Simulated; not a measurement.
## The vacancy V_F (site 1) in YF3 (Pnma) at charge −1

Wanted: the geometry of V_F (site 1) at charge −1 in YF3 (Pnma), and the states that it brings. We take a cell of 64 host atoms with 1 F taken out.

Program: an electronic-structure code. Level of theory: plane-wave PAW DFT, PBEsol; relaxation and single points of a defect supercell at fixed charge in a uniform background. Results are calculated unless marked as measured.

## 1. The structure

The cell holds 63 atoms: 16 Y and 47 F. Its edges and angles: a = 9.320 Å, b = 9.320 Å, c = 8.738 Å, α = 90.0°, β = 90.0°, γ = 85.6°. It derives from YF3 (space group Pnma). Nearest the centre at fractional (0.363, 0.387, 0.545): Y37 at 2.28 Å, Y1 at 2.29 Å, Y5 at 2.50 Å, F15 at 2.57 Å, F31 at 2.57 Å, F57 at 2.76 Å, F41 at 2.76 Å, F28 at 2.76 Å. The cell carries charge −1.

Coordinates:

```xyz
63
Lattice="6.3310 6.8394 0.0000 -6.3310 6.8394 0.0000 0.0000 0.0000 8.7381" Properties=species:S:1:pos:R:3 pbc="T T T"
Y    -2.3368    5.1295    4.1010
Y     3.9943    5.1295    4.1010
Y    -0.8287    1.7098    1.9165
Y    -0.8287    8.5492    1.9165
Y     0.8287    5.1295    2.4525
Y     0.8287   11.9689    2.4525
Y    -3.9943    8.5492    0.2680
Y     2.3368    8.5492    0.2680
F     1.0450    2.9878    1.6515
F     1.0450    9.8272    1.6515
F     2.1205    3.8515    3.8360
F     2.1205   10.6909    3.8360
F    -2.1205    7.2712    0.5330
F     4.2105    7.2712    0.5330
F    -1.0450    6.4075    2.7175
F     5.2860    6.4075    2.7175
F    -3.0192    8.5492    2.5753
F     3.3118    8.5492    2.5753
F    -0.1463    5.1295    0.3908
F    -0.1463   11.9689    0.3908
F     0.1463    1.7098    3.9782
F     0.1463    8.5492    3.9782
F    -3.3118    5.1295    1.7937
F     3.0192    5.1295    1.7937
F    -5.2860    7.2712    1.6515
F     1.0450    7.2712    1.6515
F    -4.2105    6.4075    3.8360
F     2.1205    6.4075    3.8360
F    -2.1205    2.9878    0.5330
F    -2.1205    9.8272    0.5330
F    -1.0450    3.8515    2.7175
F    -1.0450   10.6909    2.7175
Y    -2.3368    5.1295    8.4700
Y     3.9943    5.1295    8.4700
Y    -0.8287    1.7098    6.2855
Y    -0.8287    8.5492    6.2855
Y     0.8287    5.1295    6.8216
Y     0.8287   11.9689    6.8216
Y    -3.9943    8.5492    4.6370
Y     2.3368    8.5492    4.6370
F     1.0450    2.9878    6.0206
F     1.0450    9.8272    6.0206
F     2.1205    3.8515    8.2051
F     2.1205   10.6909    8.2051
F    -2.1205    7.2712    4.9020
F     4.2105    7.2712    4.9020
F    -1.0450    6.4075    7.0865
F     5.2860    6.4075    7.0865
F    -3.0192    8.5492    6.9444
F     3.3118    8.5492    6.9444
F    -0.1463   11.9689    4.7598
F     0.1463    1.7098    8.3472
F     0.1463    8.5492    8.3472
F    -3.3118    5.1295    6.1627
F     3.0192    5.1295    6.1627
F    -5.2860    7.2712    6.0206
F     1.0450    7.2712    6.0206
F    -4.2105    6.4075    8.2051
F     2.1205    6.4075    8.2051
F    -2.1205    2.9878    4.9020
F    -2.1205    9.8272    4.9020
F    -1.0450    3.8515    7.0865
F    -1.0450   10.6909    7.0865
```

Screening for the image-charge correction: ε∞ = (2.82, 2.74, 2.68), ε0 = (10.04, 9.91, 15.72), from a response run on this crystal (DFPT, PBEsol) at that run's own cell.

The cell's shortest repeat is 8.7 Å.

## 2. Relaxation, PBEsol

Each atom starts 0.05 Å or so off its site in a random direction: a symmetric start keeps its symmetry, and would miss off-centre moves and Jahn–Teller distortions. Forces are taken at one point at (¼, ¼, ¼). The cell holds 1 electron more than the neutral one, with a uniform background that keeps it neutral on the whole.

File qm1.relax/input.yaml:

```yaml
crystal:
  lattice:
    - [6.33103595, 6.83936158, 0.0]
    - [-6.33103595, 6.83936158, 0.0]
    - [0.0, 0.0, 4.36903083]
  atoms:
    - { symbol: "Y", position: [0.19045052, 0.55954948, 0.93865484] }
    - { symbol: "Y", position: [0.69045052, 0.05954948, 0.93865484] }
    - { symbol: "Y", position: [0.05954948, 0.19045052, 0.43865484] }
    - { symbol: "Y", position: [0.55954948, 0.69045052, 0.43865484] }
    - { symbol: "Y", position: [0.44045052, 0.30954948, 0.56134516] }
    - { symbol: "Y", position: [0.94045052, 0.80954948, 0.56134516] }
    - { symbol: "Y", position: [0.30954948, 0.94045052, 0.06134516] }
    - { symbol: "Y", position: [0.80954948, 0.44045052, 0.06134516] }
    - { symbol: F, position: [0.30095837, 0.13589913, 0.3780092] }
    - { symbol: F, position: [0.80095837, 0.63589913, 0.3780092] }
    - { symbol: F, position: [0.44904163, 0.11410087, 0.8780092] }
    - { symbol: F, position: [0.94904163, 0.61410087, 0.8780092] }
    - { symbol: F, position: [0.36410087, 0.69904163, 0.1219908] }
    - { symbol: F, position: [0.86410087, 0.19904163, 0.1219908] }
    - { symbol: F, position: [0.38589913, 0.55095837, 0.6219908] }
    - { symbol: F, position: [0.88589913, 0.05095837, 0.6219908] }
    - { symbol: F, position: [0.38655222, 0.86344778, 0.58945129] }
    - { symbol: F, position: [0.88655222, 0.36344778, 0.58945129] }
    - { symbol: F, position: [0.36344778, 0.38655222, 0.08945129] }
    - { symbol: F, position: [0.86344778, 0.88655222, 0.08945129] }
    - { symbol: F, position: [0.13655222, 0.11344778, 0.91054871] }
    - { symbol: F, position: [0.63655222, 0.61344778, 0.91054871] }
    - { symbol: F, position: [0.11344778, 0.63655222, 0.41054871] }
    - { symbol: F, position: [0.61344778, 0.13655222, 0.41054871] }
    - { symbol: F, position: [0.11410087, 0.94904163, 0.3780092] }
    - { symbol: F, position: [0.61410087, 0.44904163, 0.3780092] }
    - { symbol: F, position: [0.13589913, 0.80095837, 0.8780092] }
    - { symbol: F, position: [0.63589913, 0.30095837, 0.8780092] }
    - { symbol: F, position: [0.05095837, 0.38589913, 0.1219908] }
    - { symbol: F, position: [0.55095837, 0.88589913, 0.1219908] }
    - { symbol: F, position: [0.19904163, 0.36410087, 0.6219908] }
    - { symbol: F, position: [0.69904163, 0.86410087, 0.6219908] }
  supercell: [1, 1, 2]
  defects: [{ vacancy: 50 }]
total_charge: -1
basis:
  ecutwfc: 420
  xc_grid: 2
hamiltonian:
  xc: pbesol
kpoints:
  mp_grid: { grid: [1, 1, 1], shift: [0.25, 0.25, 0.25] }
scf:
  occupations: { method: fixed }
  max_iter: 80
output:
  forces: true
  charged_corrections: { epsilon: [2.82, 2.74, 2.68], static_epsilon: [10.04, 9.91, 15.72] }
relax:
  f_tol: 0.02
  max_steps: 80
  random_displacement: { amplitude: 0.05, seed: 1647 }
checkpoint:
  write: "../qm1.relax.run"
  compress: false
  write_wavefunctions: true
  write_every: 100000
```

The run is started by

```sh
> dft run input.yaml --threads 4 --pin off --max-ram 7536MiB --backend cpu --events-out ev --progress --plain --runs-dir out
```

Numbers of over 12 decimals in the logs are rounded to 6 here.

The program printed:

```text
[... repeated set-up lines and file paths are left out, and long positions are rounded to six places ...]
Engine: dft, aarch64-unknown-linux-gnu
Pseudopotentials: kind: paw
Pseudopotential: Y, paw, valence charge 11, recommended cutoff 420 eV (normal), Y.paw
Pseudopotential: F, paw, valence charge 7, recommended cutoff 420 eV (normal), F.paw
Functional definition: PBEsol
  exchange = pbesol_x
  correlation = pbesol_c
Crystal: 63 atoms, lattice volume = 756.720 Å³
Basis set: ecut = 420 eV, 14795 PW (Γ), exchange–correlation on 128×128×120 points (8 copies of the dense FFT grid, shifted against one another)
Bands: 316, of which v1, the nominal top of the filled ones, is band 253 counted from 1 (252 counted from 0)
Symmetry: 1 space group operations
k-points: 1
Non-local potential: Y, projectors of the file, l = 0: 3, l = 1: 2, l = 2: 2, l = 3: 1
Non-local potential: F, projectors of the file, l = 0: 2, l = 1: 2, l = 2: 1
PAW form: soft (Blöchl's): semilocal exchange-correlation on the pseudo side does not see the compensation charge
PAW frozen core: Y, regenerated for the run's functional, and the local potential with it (the file was generated under x = pbe(κ = 0.804, μ = 0.219515), c = pbe(β = 0.066725))
PAW frozen core: F, regenerated for the run's functional, and the local potential with it (the file was generated under x = pbe(κ = 0.804, μ = 0.219515), c = pbe(β = 0.066725))
PAW one-centre angular grid: Y, 590 points (default); XC on 64 Gauss nodes
PAW one-centre angular grid: F, 110 points (default); XC on 64 Gauss nodes
Initial density: superposition of atomic densities (neutral atoms scaled as one to the charged cell's electrons: chi_scale 0, normalization atom), corrected by the library's trained network
Initial wavefunctions: pseudopotential atomic-orbital guess
Functional: x = pbesol(κ = 0.804, μ = 0.123457), c = pbesol(β = 0.046)
SCF iter   1: F=—  HF=-98459.684851 eV  |F-HF|=—  |Δ(HF+E_count)|=         —  Δρ=2.84e-2  dr2=8.89e0  ethr=1.77e-3  ⟨swp⟩=4.0  Hψ=870  notcnv=0  defer=61
preconditioner: auto → Resta (q_TF=auto, 2.551 Å⁻¹)  ε∞=3.8  [insulator: Δε(μ)=2.105 eV  Ē_g=17.415 eV  n_scr=218 (ndim 8)  ℏωp=29.4 eV  f_vac=0.036  ε∞_Penn≈3.8]
SCF iter   2: F=—  HF=-98457.611713 eV  |F-HF|=—  |Δ(HF+E_count)|=    2.07e0  Δρ=8.82e-3  dr2=2.16e0  ethr=1.76e-3  ⟨swp⟩=3.0  Hψ=489  notcnv=0  defer=59
SCF iter   3: F=—  HF=-98457.066857 eV  |F-HF|=—  |Δ(HF+E_count)|=   5.45e-1  Δρ=4.74e-3  dr2=5.73e-1  ethr=4.27e-4  ⟨swp⟩=3.0  Hψ=347  notcnv=0  defer=60
SCF iter   4: F=—  HF=-98456.886139 eV  |F-HF|=—  |Δ(HF+E_count)|=   1.81e-1  Δρ=1.23e-3  dr2=2.42e-2  ethr=1.13e-4  ⟨swp⟩=3.0  Hψ=493  notcnv=0  defer=61
SCF iter   5: F=—  HF=-98456.885846 eV  |F-HF|=—  |Δ(HF+E_count)|=   2.93e-4  Δρ=8.71e-4  dr2=1.10e-2  ethr=4.78e-6  ⟨swp⟩=3.0  Hψ=493  notcnv=0  defer=61
SCF iter   6: F=—  HF=-98456.883732 eV  |F-HF|=—  |Δ(HF+E_count)|=   2.11e-3  Δρ=3.02e-4  dr2=2.24e-3  ethr=2.17e-6  ⟨swp⟩=3.0  Hψ=352  notcnv=0  defer=61
SCF iter   7: F=—  HF=-98456.884396 eV  |F-HF|=—  |Δ(HF+E_count)|=   6.64e-4  Δρ=7.32e-5  dr2=4.75e-5  ethr=4.42e-7  ⟨swp⟩=3.0  Hψ=408  notcnv=0  defer=60
SCF iter   8: F=-98456.884405 eV  HF=-98456.884406 eV  |F-HF|=9.83e-7  |Δ(HF+E_count)|=   1.02e-5  Δρ=2.41e-5  dr2=4.51e-6  ethr=1.98e-9  ⟨swp⟩=6.0  Hψ=950  notcnv=0
SCF 1 converged in 8 iterations: F = -98456.884405 eV  dr2 = 4.51e-6
  greatest PAW one-centre occupation: 0.993 electrons in one spin orbital (limit 2), on the Y atom at site 3 (counted from 0), in its partial waves of l = 0
relax step   1: F+E_penalty+E_count = -98456.88440486 eV  Δ(F+E_penalty+E_count) = +0.000e0 eV  max|allowed force component| = 1.978e0 eV/Å  Δτ_max = 0.0000 Å  (8 SCF iters, dr2 threshold 1.00e-5 eV, accepted)
[... the SCF cycles and remarks between the steps are left out from here to the last step ...]
relax step   2: F+E_penalty+E_count = -98457.77943762 eV  Δ(F+E_penalty+E_count) = -8.950e-1 eV  max|allowed force component| = 8.538e-1 eV/Å  Δτ_max = 0.1663 Å  (6 SCF iters, dr2 threshold 1.00e-4 eV, accepted)
relax step   3: F+E_penalty+E_count = -98458.07857041 eV  Δ(F+E_penalty+E_count) = -2.991e-1 eV  max|allowed force component| = 3.720e-1 eV/Å  Δτ_max = 0.0708 Å  (5 SCF iters, dr2 threshold 4.56e-5 eV, accepted)
relax step   4: F+E_penalty+E_count = -98458.14443330 eV  Δ(F+E_penalty+E_count) = -6.586e-2 eV  max|allowed force component| = 1.420e-1 eV/Å  Δτ_max = 0.1089 Å  (5 SCF iters, dr2 threshold 2.58e-5 eV, accepted)
relax step   5: F+E_penalty+E_count = -98458.11320314 eV  Δ(F+E_penalty+E_count) = +3.123e-2 eV  max|allowed force component| = 3.189e-1 eV/Å  Δτ_max = 0.0786 Å  (6 SCF iters, dr2 threshold 2.94e-6 eV, rejected (line search))
relax step   6: F+E_penalty+E_count = -98458.15585197 eV  Δ(F+E_penalty+E_count) = -1.142e-2 eV  max|allowed force component| = 2.608e-2 eV/Å  Δτ_max = 0.0393 Å  (7 SCF iters, accepted)
SCF iter   1: F=—  HF=-98458.155716 eV  |F-HF|=—  |Δ(HF+E_count)|=         —  Δρ=4.96e-4  dr2=1.14e-3  ethr=2.71e-6  ⟨swp⟩=5.0  Hψ=623  notcnv=0  defer=61
SCF iter   2: F=—  HF=-98458.155446 eV  |F-HF|=—  |Δ(HF+E_count)|=   2.70e-4  Δρ=2.34e-4  dr2=2.57e-4  ethr=2.26e-7  ⟨swp⟩=2.0  Hψ=505  notcnv=0  defer=60
SCF iter   3: F=—  HF=-98458.155394 eV  |F-HF|=—  |Δ(HF+E_count)|=   5.24e-5  Δρ=4.71e-5  dr2=1.09e-5  ethr=5.07e-8  ⟨swp⟩=3.0  Hψ=499  notcnv=0  defer=58
SCF iter   4: F=—  HF=-98458.156515 eV  |F-HF|=—  |Δ(HF+E_count)|=   1.12e-3  Δρ=2.45e-5  dr2=2.87e-6  ethr=2.16e-9  ⟨swp⟩=2.0  Hψ=511  notcnv=0  defer=58
SCF iter   5: F=—  HF=-98458.156514 eV  |F-HF|=—  |Δ(HF+E_count)|=   4.27e-7  Δρ=4.61e-6  dr2=1.02e-7  ethr=5.67e-10  ⟨swp⟩=2.0  Hψ=486  notcnv=0  defer=58
SCF iter   6: F=-98458.156514 eV  HF=-98458.156514 eV  |F-HF|=9.95e-9  |Δ(HF+E_count)|=   6.31e-8  Δρ=1.84e-6  dr2=1.72e-8  ethr=1.98e-11  ⟨swp⟩=4.0  Hψ=815  notcnv=0
SCF 7 converged in 6 iterations: F = -98458.156514 eV  dr2 = 1.72e-8
relax step   7: F+E_penalty+E_count = -98458.15651443 eV  Δ(F+E_penalty+E_count) = -6.625e-4 eV  max|allowed force component| = 1.726e-2 eV/Å  Δτ_max = 0.0137 Å  (6 SCF iters, accepted)
NSCF: frozen V_eff on 1 k-points
the band table was solved once a step of the walk had ended and its energy, with any forces and stress, was formed, with the checks that follow a solve (1329 applications of the Hamiltonian). They found nothing against the state; [...]
SCF converged after 6 iterations
Free energy (F): -98458.156514 eV
Harris-Foulkes:  -98458.156514 eV  (|F-HF|=9.95e-9)
Internal energy: -98458.156514 eV  (E = F + TS)
E sigma→0 (E₀):  -98458.156514 eV
Fermi energy:    11.631321 eV
--- Per-component energies (eV) ---
  E_band       = -2587.002238
  E_kinetic    = 14613.314822
  E_local      = -32744.173907  (includes V_loc(G=0)·N_el)
  E_nonlocal   = 4285.953112
  E_hartree    = 11610.031189
  E_xc         = -6482.239672
  E_vxc        = -7989.505295  (∫ρ·V_xc dr)
  E_paw        = -53481.884693  (= ΣΔE_a)
  E_vpaw       = -3972.747674  (= ΣTr[D̂ρ^β])
  E_aug_tail   = 0.096239  (compensation charges beyond the density's cutoff)
  E_ewald      = -36263.628773
  E_core_change = 4.375168  (= ΣΔE_core)
  E_smearing   = -0.000000  (= −TS)
  E_closure    = -0.000000  (closes the sum)
  E_deformation_potential = -16.824090  (in the stress; not in F)
  Σ components = -98458.156514   (vs F -98458.156514, Δ=0.00e0)
--- Forces (eV/Å), atoms counted from 1 ---
  atom   1  Y      0.00011709     0.00076662    -0.00270839
  atom   2  Y      0.00281524     0.00017428    -0.00091799
  [... 2 atoms left out ...]
  atom   5  Y     -0.00317906    -0.00053281     0.01026269
  [... 5 atoms left out ...]
  atom  11  F     -0.00238746     0.00007721     0.00266610
  [... 3 atoms left out ...]
  atom  15  F      0.00101426    -0.00207076     0.00217537
  [... 12 atoms left out ...]
  atom  28  F     -0.00244982     0.00010021     0.00189649
  [... 2 atoms left out ...]
  atom  31  F      0.00027162     0.00282871     0.00103858
  [... 5 atoms left out ...]
  atom  37  Y      0.00184893     0.00013725    -0.00716086
  [... 3 atoms left out ...]
  atom  41  F     -0.00232715     0.00121586     0.00170644
  [... 5 atoms left out ...]
  atom  47  F      0.00631617    -0.00671240    -0.00158059
  [... 9 atoms left out ...]
  atom  57  F     -0.00216632    -0.00183427     0.00010132
  [... 6 atoms left out ...]
  max |Σ_I F_I| component: 4.29e-5 eV/Å
--- Charged-cell corrections in eV (Makov–Payne, q = -1.000 e, ε = [10.040, 9.910, 15.720]) ---
  F (periodic)     = -98458.156514  (uncorrected; the corrections below are reported, never added to it)
  E_corr1          = +0.187644  (monopole, q²α_M/2ε̄L, of the cell on which ε is isotropic)
  F Makov-Payne    = -98457.968870  (F + E_corr1; no measured alignment; for a localised charge, not one spread in a band: unchecked)
  no potential alignment in this run, which stands beside a crystal: run the host's input off dft write-host-input, and read the two finished runs by dft place-levels (neither reads a slab, a wire or a sheet, whose cell leaves a vacuum)
--- Band table (eV) ---
  k-point 0: bands = ["-33.1616", "-33.1528", "-33.1485", "-33.1409", [... 308 left out ...] "15.4546", "15.4664", "15.4856", "15.5034"]
--- Relaxed structure (7 steps of the walk, 6 accepted, 0 SCFs on fresh bases) ---
  F+E_penalty+E_count = -98458.15651443 eV   max|allowed force component| = 1.726e-2 eV/Å
  atoms:
    - { symbol: Y, position: [0.198500, 0.551688, 0.476859] }
    - { symbol: Y, position: [0.691719, 0.058489, 0.466735] }
    [... 2 atoms left out ...]
    - { symbol: Y, position: [0.437192, 0.313035, 0.290726] }
    [... 5 atoms left out ...]
    - { symbol: F, position: [0.451330, 0.108416, 0.438538] }
    [... 3 atoms left out ...]
    - { symbol: F, position: [0.383420, 0.558193, 0.311242] }
    [... 12 atoms left out ...]
    - { symbol: F, position: [0.641774, 0.298878, 0.438592] }
    [... 2 atoms left out ...]
    - { symbol: F, position: [0.191985, 0.366784, 0.311134] }
    [... 5 atoms left out ...]
    - { symbol: Y, position: [0.437875, 0.312284, 0.760070] }
    [... 3 atoms left out ...]
    - { symbol: F, position: [0.300274, 0.130731, 0.689175] }
    [... 5 atoms left out ...]
    - { symbol: F, position: [0.389434, 0.549777, 0.813986] }
    [... 9 atoms left out ...]
    - { symbol: F, position: [0.619495, 0.449937, 0.689260] }
    [... 6 atoms left out ...]
```

Wall time 64 s (4 threads of Arm Neoverse V2, shared host); peak memory 1.6 GiB; 4.1 min of CPU time.

The steps of the relaxation:

| step | energy less that of the first step (eV) | largest force component (eV/Å) |
| --- | --- | --- |
| 1 | 0.0000 | 1.9779 |
| 2 | -0.8950 | 0.8538 |
| 3 | -1.1942 | 0.3720 |
| 4 | -1.2600 | 0.1420 |
| 5 | -1.2288 | 0.3189 |
| 6 | -1.2714 | 0.0261 |
| 7 | -1.2721 | 0.0173 |

Relaxation step 5 was tried and not accepted.

The atoms that moved most (Å, from the sites as typed, ahead of the random displacement, the mean shift of all atoms taken out):

| atom | dx | dy | dz | length |
| --- | --- | --- | --- | --- |
| Y37 | -0.034 | 0.000 | -0.182 | 0.185 |
| F19 | -0.123 | 0.000 | 0.115 | 0.169 |
| Y1 | 0.100 | 0.000 | 0.064 | 0.119 |
| Y5 | -0.044 | 0.000 | 0.086 | 0.097 |
| F23 | -0.044 | 0.000 | -0.072 | 0.085 |
| F31 | -0.063 | -0.031 | 0.000 | 0.070 |
| F15 | -0.062 | 0.031 | 0.001 | 0.070 |
| F11 | 0.050 | -0.025 | -0.006 | 0.056 |

The largest force component ends at 0.0173 eV/Å, within the tolerance of 0.02 eV/Å. The energy fell by 1.27 eV, counted from the randomly displaced start.

The atoms nearest to the centre after the run:

| atom | distance (Å) |
| --- | --- |
| Y37 | 2.104 |
| Y1 | 2.172 |
| Y5 | 2.407 |
| F31 | 2.608 |
| F15 | 2.608 |
| F41 | 2.800 |
| F57 | 2.803 |
| F11 | 2.815 |
| F28 | 2.816 |
| F62 | 2.820 |
| F47 | 2.822 |

(Part 1 of 2 ends here.)

[Logs are printed without paths, hosts, clocks, repeated set-up lines and the standing remarks that a program may print on its own settings, such as how far it seeks lower states.]

[Hosts, paths, dates, database ids (printed as entryN), source tags and the programs' standing remarks are cut or masked in the printed files.]

[A defect's name tells the site on which it was built; relaxed atoms can leave that site.]

[For some hosts the program warned that the k-mesh of the response run may be too coarse for force constants and the static dielectric constant; such warnings are not shown here.]
